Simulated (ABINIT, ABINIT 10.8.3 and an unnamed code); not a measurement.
# Do two plane-wave codes agree on NaHO (P4/nmm)?

Aim: repeat a many-body step on NaHO (P4/nmm) in a second program.

Main program and level: ABINIT 10.8.3 and the unnamed code; LDA and many-body steps on it, plane waves.

## Step 1: Set-up

The structure is tetragonal, space group P4/nmm (No. 129). The conventional cell has a = 4.410 Å, b = 4.410 Å, c = 3.215 Å, α = 90.00°, β = 90.00°, γ = 90.00°. Nearest to Na lie 4 O at 2.33 Å. Nearest to H lie 1 O at 0.97 Å. Nearest to O lie 2 H at 0.97 to 2.25 Å and 4 Na at 2.33 Å. Farther neighbours and most contacts between anions are not listed.

The cell and positions are those that the Materials Project relaxed with its own functionals (PBE, PBE+U or r2SCAN), kept fixed.

## Step 2: Empty states on the mesh, 2×2×4 mesh, 127 bands

This step: ABINIT 10.8.3; DFT, LDA, plane waves, norm-conserving pseudopotentials.

The sums over transitions need many empty states on a uniform mesh; this step solves for them.

File run.abi:

```
acell 3*1.0 Angstrom
rprim 
  4.410346716200 0.000000000000 0.000000000000
  0.000000000000 4.410346716200 0.000000000000
  0.000000000000 0.000000000000 3.215392708200
ntypat 3
znucl 11 1 8
natom 6
typat 1 1 2 2 3 3
xred 
  0.000000000000 0.000000000000 0.000000000000
  0.500000000000 0.500000000000 0.000000000000
  0.000000000000 0.500000000000 0.535675870000
  0.500000000000 0.000000000000 0.464324130000
  0.000000000000 0.500000000000 0.235235840000
  0.500000000000 0.000000000000 0.764764160000
pp_dirpath "pseudos"
pseudos "Na.upf, H.upf, O.upf"
ecut 38
ngkpt 2 2 4
nshiftk 1
shiftk 0 0 0
kptopt 1
chksymbreak 0
iscf -2
irdden 1
istwfk *1
nband 127
nbdbuf 10
tolwfr 1e-09
nstep 60
prtvol 0
indata_prefix "in"
outdata_prefix "out"
tmpdata_prefix "tmp"
```

Command:

```console
$ OMP_NUM_THREADS=1 mpirun -n 4 abinit run.abi > log
```

Numbers of over 12 decimals in the logs are rounded to 6 here.

The program printed:

```text
.Version 10.8.3 of ABINIT. v10.8.2 released Aug 2026.

 Symmetries : space group P4/n m m (#129); Bravais tP (primitive tetrag.)
[... echo of the input left out ...]
== DATASET  1 ==================================================================
-   mpi_nproc: 4, omp_nthreads: 1 (-1 if OMP is not activated)

--- !DatasetInfo
iteration_state: {dtset: 1, }
dimensions: {natom: 6, nkpt: 9, mband: 127, nsppol: 1, nspinor: 1, nspden: 1, mpw: 4789, }
cutoff_energies: {ecut:  38.0, pawecutdg:  -1.0, }
[...]
2.56659    2.57828    2.58686    2.62663    2.63866    2.65135    2.65135    2.65318
   2.65318    2.65368    2.66061    2.68142    2.68542    2.70380    2.70380    2.85482
   2.85862    2.85862    2.86329    2.90887    2.93392    2.94176    2.97059
 prteigrs : prtvol=0 or 1, do not print more k-points.

== END DATASET(S) ==============================================================
================================================================================

 -outvars: echo values of variables after computation  --------
            nband         127
             nkpt           9
          spgroup         129
 [... the other variables as echoed above ...]

 Calculation completed.
```

The job ended after 41 s (4 MPI ranks of Arm Neoverse V2, shared host; peak memory 0.4 GiB).

Numbers from this step:

```yaml
gap: 3.194 eV
k_of_the_valence_top: 0.5, 0.5, 0
k_of_the_conduction_bottom: 0, 0, 0
least_direct_gap: 3.241 eV
k_points_computed: 9
lowest_point_of_the_top_converged_band_above_the_valence_top: 73.4424 eV
```

On this mesh the gap is 3.194 eV.

The density comes from a self-consistent run that is not shown.

## Step 3: Screening, 2×2×4 mesh, 57 bands, screening to 114.3 eV

The RPA dielectric matrix is built and inverted for each q.

This step: RPA screening on LDA, plane waves, norm-conserving pseudopotentials.

Edit run.abi of step 2 so:

```diff
@@ -24,10 +24,11 @@
 chksymbreak 0
-iscf -2
-irdden 1
 istwfk *1
-nband 127
-nbdbuf 10
-tolwfr 1e-09
-nstep 60
-prtvol 0
+occopt 1
+irdwfk 1
+optdriver 3
+nband 57
+ecuteps 4.2
+inclvkb 2
+awtr 1
+symchi 1
 indata_prefix "in"
```

The program printed:

```text
.Version 10.8.3 of ABINIT. v10.8.2 released Aug 2026.

 Symmetries : space group P4/n m m (#129); Bravais tP (primitive tetrag.)
[... echo of the input left out ...]
== DATASET  1 ==================================================================
-   mpi_nproc: 4, omp_nthreads: 1 (-1 if OMP is not activated)

--- !DatasetInfo
iteration_state: {dtset: 1, }
dimensions: {natom: 6, nkpt: 9, mband: 57, nsppol: 1, nspinor: 1, nspden: 1, mpw: 4789, }
cutoff_energies: {ecut:  38.0, pawecutdg:  -1.0, }
electrons: {nelect:   3.20000000E+01, charge:   0.00000000E+00, occopt:   1.00000000E+00, tsmear:   1.00000000E-02, }

 SCREENING: Calculation of the susceptibility and dielectric matrices

 Based on a program developped by R.W. Godby, V. Olevano, G. Onida, and L. Reining.
 Incorporated in ABINIT by V. Olevano, G.-M. Rignanese, and M. Torrent.
.Using double precision arithmetic ; gwpc =  8

[... cell and pseudopotentials left out ...]
--------------------------------------------------------------------------------

 ==== K-mesh for the wavefunctions ====
 Number of points in the irreducible wedge :     9
[... list of points left out ...]
 Together with 16 symmetry operations and time-reversal symmetry
 yields    16 points in the full Brillouin Zone.

 ==== Q-mesh for the screening function ====
 Number of points in the irreducible wedge :     9
[... list of points left out ...]
 Together with 16 symmetry operations and time-reversal symmetry
 yields    16 points in the full Brillouin Zone.

 setmesh: FFT mesh size selected  =    32x   32x   24
          total number of points  =        24576

 vcoul_init : cutoff-mode = AUXILIARY_FUNCTION
 q-points for optical limit:   1
     1)      0.000010    0.000020    0.000030

- screening: taking advantage of time-reversal symmetry
- Maximum band index for partially occupied states nbvw = 16
- Remaining bands to be divided among processors   nbcw = 41
- Number of bands treated by each node ~10

 Number of electrons calculated from density =   32.0000; Expected =   32.0000
 average of density, n =  0.075818
 r_s =    1.4657
 omega_plasma =   26.5609 [eV]

 calculating chi0 at frequencies [eV] :
  1    0.000000E+00    0.000000E+00
  2    0.000000E+00    2.656089E+01

--------------------------------------------------------------------------------
  q-point number  1        q = ( 0.000000, 0.000000, 0.000000) [r.l.u.]
--------------------------------------------------------------------------------
[... chi0 elements left out ...]
 For q-point:  0.000010 0.000020 0.000030
  dielectric constant =   2.3442
  dielectric constant without local fields =   2.5606

  Average fulfillment of the sum rule on Im[epsilon] for q-point    1 :     30.87  [%]
[... wings left out ...]
  q-point number  2        q = ( 0.500000, 0.000000, 0.000000) [r.l.u.]
--------------------------------------------------------------------------------
[... chi0 elements left out ...]
  Average fulfillment of the sum rule on Im[epsilon] for q-point    2 :     38.83  [%]

 [... 7 further q-points ...]
```

The job ended after 12 s (4 MPI ranks; peak memory 0.9 GiB; 46 s of CPU time).

Numbers from this step:

* ε∞ with local fields, on this mesh, along the program's q direction: 2.344
* the same without local fields: 2.561
* plasma frequency: 26.56 eV
* plane waves in the screening matrix: 161

Local fields lower ε∞ by 8 %. On a Γ-centred mesh this coarse the value itself is usually too large, while a short band sum pulls it down.

## Step 4: ABINIT, norm-conserving, Godby-Needs plasmon pole

The self-energy is evaluated for the states that the input lists, and the levels follow from it, in one-shot runs by the linearised quasiparticle equation.

This step: G0W0 on LDA, plane waves, norm-conserving pseudopotentials.

Edit run.abi of step 3 so:

```diff
@@ -27,8 +27,17 @@
 irdwfk 1
-optdriver 3
+optdriver 4
 nband 57
+gwcalctyp 0
+ecutsigx 38
+symsigma 1
+nkptgw 2
+kptgw 
+  0.5000000000 0.5000000000 0.0000000000
+  0.0000000000 0.0000000000 0.0000000000
+bdgw 
+  15 18
+  15 18
 ecuteps 4.2
-inclvkb 2
-awtr 1
-symchi 1
+irdscr 1
+ppmodel 1
 indata_prefix "in"
```

The program printed:

```text
.Version 10.8.3 of ABINIT. v10.8.2 released Aug 2026.

 Symmetries : space group P4/n m m (#129); Bravais tP (primitive tetrag.)
[... echo of the input left out ...]
== DATASET  1 ==================================================================
-   mpi_nproc: 4, omp_nthreads: 1 (-1 if OMP is not activated)

--- !DatasetInfo
iteration_state: {dtset: 1, }
dimensions: {natom: 6, nkpt: 9, mband: 57, nsppol: 1, nspinor: 1, nspden: 1, mpw: 4789, }
cutoff_energies: {ecut:  38.0, pawecutdg:  -1.0, }
electrons: {nelect:   3.20000000E+01, charge:   0.00000000E+00, occopt:   1.00000000E+00, tsmear:   1.00000000E-02, }

 SIGMA: Calculation of the GW corrections

 Based on a program developped by R.W. Godby, V. Olevano, G. Onida, and L. Reining.
 Incorporated in ABINIT by V. Olevano, G.-M. Rignanese, and M. Torrent.
.Using double precision arithmetic ; gwpc =  8

[... cell and pseudopotentials left out ...]
--------------------------------------------------------------------------------

 ==== K-mesh for the wavefunctions ====
 Number of points in the irreducible wedge :     9
[... list of points left out ...]
 Together with 16 symmetry operations and time-reversal symmetry
 yields    16 points in the full Brillouin Zone.

 ==== Q-mesh for screening function ====
 Number of points in the irreducible wedge :     9
[... list of points left out ...]
 Together with 16 symmetry operations and time-reversal symmetry
 yields    16 points in the full Brillouin Zone.

 vcoul_init : cutoff-mode = AUXILIARY_FUNCTION
 q-points for optical limit:   1
     1)      0.000010    0.000020    0.000030
 setmesh: FFT mesh size selected  =    48x   48x   36
          total number of points  =        82944

 Number of electrons calculated from density =   32.0000; Expected =   32.0000
 average of density, n =  0.075818
 r_s =    1.4657
 omega_plasma =   26.5609 [eV]

 === KS Band Gaps ===
  >>>> For spin  1
   Minimum direct gap =   3.2410 [eV], located at k-point      :   0.0000  0.0000  0.0000
   Fundamental gap    =   3.1944 [eV], Top of valence bands at :   0.5000  0.5000  0.0000
                                       Bottom of conduction at :   0.0000  0.0000  0.0000
 SIGMA fundamental parameters:
 PLASMON POLE MODEL  1
 number of plane-waves for SigmaX                 4789
 number of plane-waves for SigmaC and W            161
 number of plane-waves for wavefunctions          4789
 number of bands                                    57
 number of independent spin polarizations            1
 number of spinorial components                      1
 number of k-points in IBZ                           9
 number of q-points in IBZ                           9
 number of symmetry operations                      16
 number of k-points in BZ                           16
 number of q-points in BZ                           16
 number of frequencies for dSigma/dE                 9
 frequency step for dSigma/dE [eV]                0.25
 number of omega for Sigma on real axis              0
 max omega for Sigma on real axis  [eV]           0.00
 zcut for avoiding poles [eV]                     0.10

 EPSILON^-1 parameters (SCR file):
 dimension of the eps^-1 matrix on file            161
 dimension of the eps^-1 matrix used               161
 number of plane-waves for wavefunctions          4789
 number of bands                                    57
 number of q-points in IBZ                           9
 number of frequencies                               2
 number of real frequencies                          1
 number of imag frequencies                          1

 matrix elements of self-energy operator (all in [eV])

 Perturbative Calculation

--- !SelfEnergy_ee
iteration_state: {dtset: 1, }
kpoint     : [   0.500,    0.500,    0.000, ]
spin       : 1
KS_gap     :    6.001
QP_gap     :    9.240
Delta_QP_KS:    3.239
data: !SigmaeeData |
     Band     E0 <VxcDFT>   SigX SigC(E0)      Z dSigC/dE  Sig(E)    E-E0       E
       15  -0.607 -18.975 -24.863   4.367   0.796  -0.257 -20.185  -1.210  -1.817
       16  -0.607 -18.975 -24.863   4.367   0.796  -0.257 -20.185  -1.210  -1.817
       17   5.394 -10.520  -5.329  -2.842   0.864  -0.157  -8.491   2.029   7.423
       18   5.394 -10.520  -5.329  -2.842   0.864  -0.157  -8.491   2.029   7.423

--- !SelfEnergy_ee
iteration_state: {dtset: 1, }
kpoint     : [   0.000,    0.000,    0.000, ]
spin       : 1
KS_gap     :    3.241
QP_gap     :    6.243
Delta_QP_KS:    3.002
data: !SigmaeeData |
     Band     E0 <VxcDFT>   SigX SigC(E0)      Z dSigC/dE  Sig(E)    E-E0       E
       15  -0.654 -18.927 -24.845   4.367   0.796  -0.256 -20.161  -1.235  -1.889
       16  -0.654 -18.927 -24.845   4.367   0.796  -0.256 -20.161  -1.235  -1.889
       17   2.587 -10.080  -5.449  -2.600   0.870  -0.150  -8.313   1.767   4.354
       18   6.670 -10.454  -4.999  -2.929   0.862  -0.160  -8.277   2.178   8.847

== END DATASET(S) ==============================================================
================================================================================

 -outvars: echo values of variables after computation  --------
           etotal      0.0000000000E+00
            nband          57
             nkpt           9
          spgroup         129
 [... the other variables as echoed above ...]

 Calculation completed.
```

Wall time 3.6 s (4 MPI ranks); peak memory 0.64 GiB; 14 s of CPU time.

This step gave:

| Quantity | Value |
| --- | --- |
| G0W0 gap on the points computed | 6.171 eV |
| starting gap on the mesh | 3.194 eV |
| k of the valence top | 0.5, 0.5, 0 |
| k of the conduction bottom | 0, 0, 0 |
| Z at the valence top | 0.796 |
| Z at the conduction bottom | 0.87 |
| least direct G0W0 gap on the computed points | 6.243 eV |

The gap on the mesh goes from 3.19 eV to 6.17 eV, a correction of +2.98 eV.

## Step 5: Screening, 2×2×4 mesh, 57 bands, screening to 114.3 eV

This step: RPA screening on LDA, plane waves, norm-conserving pseudopotentials.

Edit run.abi of step 4 so:

```diff
@@ -27,17 +27,14 @@
 irdwfk 1
-optdriver 4
+optdriver 3
 nband 57
-gwcalctyp 0
-ecutsigx 38
-symsigma 1
-nkptgw 2
-kptgw 
-  0.5000000000 0.5000000000 0.0000000000
-  0.0000000000 0.0000000000 0.0000000000
-bdgw 
-  15 18
-  15 18
 ecuteps 4.2
-irdscr 1
-ppmodel 1
+inclvkb 2
+awtr 1
+symchi 1
+gwcalctyp 2
+nfreqre 16
+freqremax 40 eV
+nfreqim 8
+spmeth 1
+nomegasf 120
 indata_prefix "in"
```

The program printed:

```text
.Version 10.8.3 of ABINIT. v10.8.2 released Aug 2026.

 Symmetries : space group P4/n m m (#129); Bravais tP (primitive tetrag.)
[... echo of the input left out ...]
== DATASET  1 ==================================================================
-   mpi_nproc: 4, omp_nthreads: 1 (-1 if OMP is not activated)

--- !DatasetInfo
iteration_state: {dtset: 1, }
dimensions: {natom: 6, nkpt: 9, mband: 57, nsppol: 1, nspinor: 1, nspden: 1, mpw: 4789, }
cutoff_energies: {ecut:  38.0, pawecutdg:  -1.0, }
electrons: {nelect:   3.20000000E+01, charge:   0.00000000E+00, occopt:   1.00000000E+00, tsmear:   1.00000000E-02, }

 SCREENING: Calculation of the susceptibility and dielectric matrices

 Based on a program developped by R.W. Godby, V. Olevano, G. Onida, and L. Reining.
 Incorporated in ABINIT by V. Olevano, G.-M. Rignanese, and M. Torrent.
.Using double precision arithmetic ; gwpc =  8

[... cell and pseudopotentials left out ...]
--------------------------------------------------------------------------------

 ==== K-mesh for the wavefunctions ====
 Number of points in the irreducible wedge :     9
[... list of points left out ...]
 Together with 16 symmetry operations and time-reversal symmetry
 yields    16 points in the full Brillouin Zone.

 ==== Q-mesh for the screening function ====
 Number of points in the irreducible wedge :     9
[... list of points left out ...]
 Together with 16 symmetry operations and time-reversal symmetry
 yields    16 points in the full Brillouin Zone.

 setmesh: FFT mesh size selected  =    32x   32x   24
          total number of points  =        24576

 vcoul_init : cutoff-mode = AUXILIARY_FUNCTION
 q-points for optical limit:   1
     1)      0.000010    0.000020    0.000030

- screening: taking advantage of time-reversal symmetry
- Maximum band index for partially occupied states nbvw = 16
- Remaining bands to be divided among processors   nbcw = 41
- Number of bands treated by each node ~10

 Number of electrons calculated from density =   32.0000; Expected =   32.0000
 average of density, n =  0.075818
 r_s =    1.4657
 omega_plasma =   26.5609 [eV]

 calculating chi0 at frequencies [eV] :
  1    0.000000E+00    0.000000E+00
  2    2.666667E+00    0.000000E+00
  3    5.333333E+00    0.000000E+00
[...]
23    0.000000E+00    6.764595E+01
 24    0.000000E+00    9.524624E+01

--------------------------------------------------------------------------------
  q-point number  1        q = ( 0.000000, 0.000000, 0.000000) [r.l.u.]
--------------------------------------------------------------------------------
[... chi0 elements left out ...]
  [... further frequencies ...]

 No. of calculated frequencies >  15, stop printing
 For q-point:  0.000010 0.000020 0.000030
  dielectric constant =   2.3517
  dielectric constant without local fields =   2.5689

  Average fulfillment of the sum rule on Im[epsilon] for q-point    1 :     30.87  [%]
[... wings left out ...]
  q-point number  2        q = ( 0.500000, 0.000000, 0.000000) [r.l.u.]
--------------------------------------------------------------------------------
[... chi0 elements left out ...]
  [... further frequencies ...]

 No. of calculated frequencies >  15, stop printing
  Average fulfillment of the sum rule on Im[epsilon] for q-point    2 :     38.84  [%]

 [... 7 further q-points ...]
```

It took 13 s on 4 MPI ranks; peak memory 1.1 GiB.

This step gave:

```yaml
eps_infinity_with_local_fields_on_this_mesh_along_the_program_s_q_direction: 2.352
the_same_without_local_fields: 2.569
plasma_frequency: 26.56 eV
plane_waves_in_the_screening_matrix: 161
```

[end of part 1 of 2]

[Paths, hosts, dates, memory and timing lines, banners, echoed tables and standing remarks are left out of the program output.]

[Logs are printed without paths, hosts, clocks, repeated set-up lines and the standing remarks that a program may print on its own settings, such as how far it seeks lower states.]

[Runs of the session that timed out or met a known fault of the program may be left out.]

[Hosts, paths, dates, database ids (printed as entryN), source tags and the programs' standing remarks are cut or masked in the printed files.]

[G0W0 gaps are taken among the corrected bands and points alone; a level outside them can change the order at an edge.]

[Where the unnamed code stands beside ABINIT at settings called matched, ABINIT's density can come from a denser mesh and the files from another edition; pairs whose starting gaps differed by over 0.03 eV were left out, so agreement reads better than it is.]
